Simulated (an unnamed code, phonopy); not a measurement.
## NaCl: free energy at 300 K against volume, fitted and tested on a withheld row

The database entry behind the starting cell differs from later determinations by our own check (an axis about 0.4 % short against later determinations), so it need not match the best structure at ambient conditions.

System: NaCl, 1 Na and 1 Cl in the cell, space group Fm-3m. From the study “NaCl (Fm-3m): phonons against volume”.

Method: DFT PBEsol, scalar-relativistic, plane waves, PAW (unnamed code). Settings shared by all rows: cutoff 420 eV.

Computed values, one withheld:

| volume (Å³/atom) | free energy at 300 K (meV/atom) |
| --- | --- |
| 21.315 | 6.81 |
| 21.645 | 3.54 |
| 21.974 | 1.13 |
| 22.304 | ? |
| 22.634 | -1.39 |
| 23.073 | -1.57 |

Q: What free energy at 300 K should the row at volume = 22.304 Å³/atom hold? Fit a suitable law to the other rows.

**Law.** Energy against volume follows the Birch–Murnaghan form, which is a polynomial in the Eulerian strain: second order (which fixes B′ at 4), a parabola in t = (V/22.304)^(−2/3) − 1. In symbols, E = c0 + c1 t + c2 t², with free energy at 300 K in meV/atom.

**Fit.** Least squares on 5 rows gives c0 = -0.49804, c1 = 127.812 and c2 = 3585.8.

| volume (Å³/atom) | t | computed | fit | computed − fit |
| --- | --- | --- | --- | --- |
| 21.315 | 0.030698 | 6.81 | 6.805 | 0.005 |
| 21.645 | 0.020196 | 3.54 | 3.546 | -0.006 |
| 21.974 | 0.0099869 | 1.13 | 1.136 | -0.006 |
| 22.634 | -0.0097437 | -1.39 | -1.403 | 0.013 |
| 23.073 | -0.022345 | -1.57 | -1.564 | -0.006 |

The slope vanishes at t = -0.01782, so the minimum lies at V = 22.304 × (1 + t)^(−3/2) = 22.91 Å³/atom. There B = V d²E/dV² = (4/9)(1 + t)² (d²E/dt²) / V = 21.5 GPa.

**Prediction.** At volume = 22.304 Å³/atom, t = 0, so the law predicts -0.498 meV/atom. The computed value is -0.49 meV/atom, 0.008 above the prediction. The row lies between fitted rows, so this is an interpolation. The miss is about equal to the rms residual of the fit, 0.008.

Wall times in the study that this comes from, which may hold more runs than are used here (unnamed code, PBEsol, NaCl, 2 atoms, cutoff 420 eV), all on 4 threads of Arm Neoverse V1, shared host:

| run | k-mesh | q-mesh | runs | wall time |
| --- | --- | --- | --- | --- |
| SCF | 6×6×6 | – | 1 | 0.97 s |
| cell relaxation | 8×8×8 | – | 2 | 1 to 1.8 s each |
| DFPT phonons | 8×8×8 | 4×4×4 | 6 | 64 to 79 s each |
| SCF | 8×8×8 | – | 5 | 0.43 to 1.1 s each |

[Hosts, paths, dates, database ids (printed as entryN), source tags and the programs' standing remarks are cut or masked in the printed files.]

[A step with changed settings may run another functional than the one named; its input shows which.]
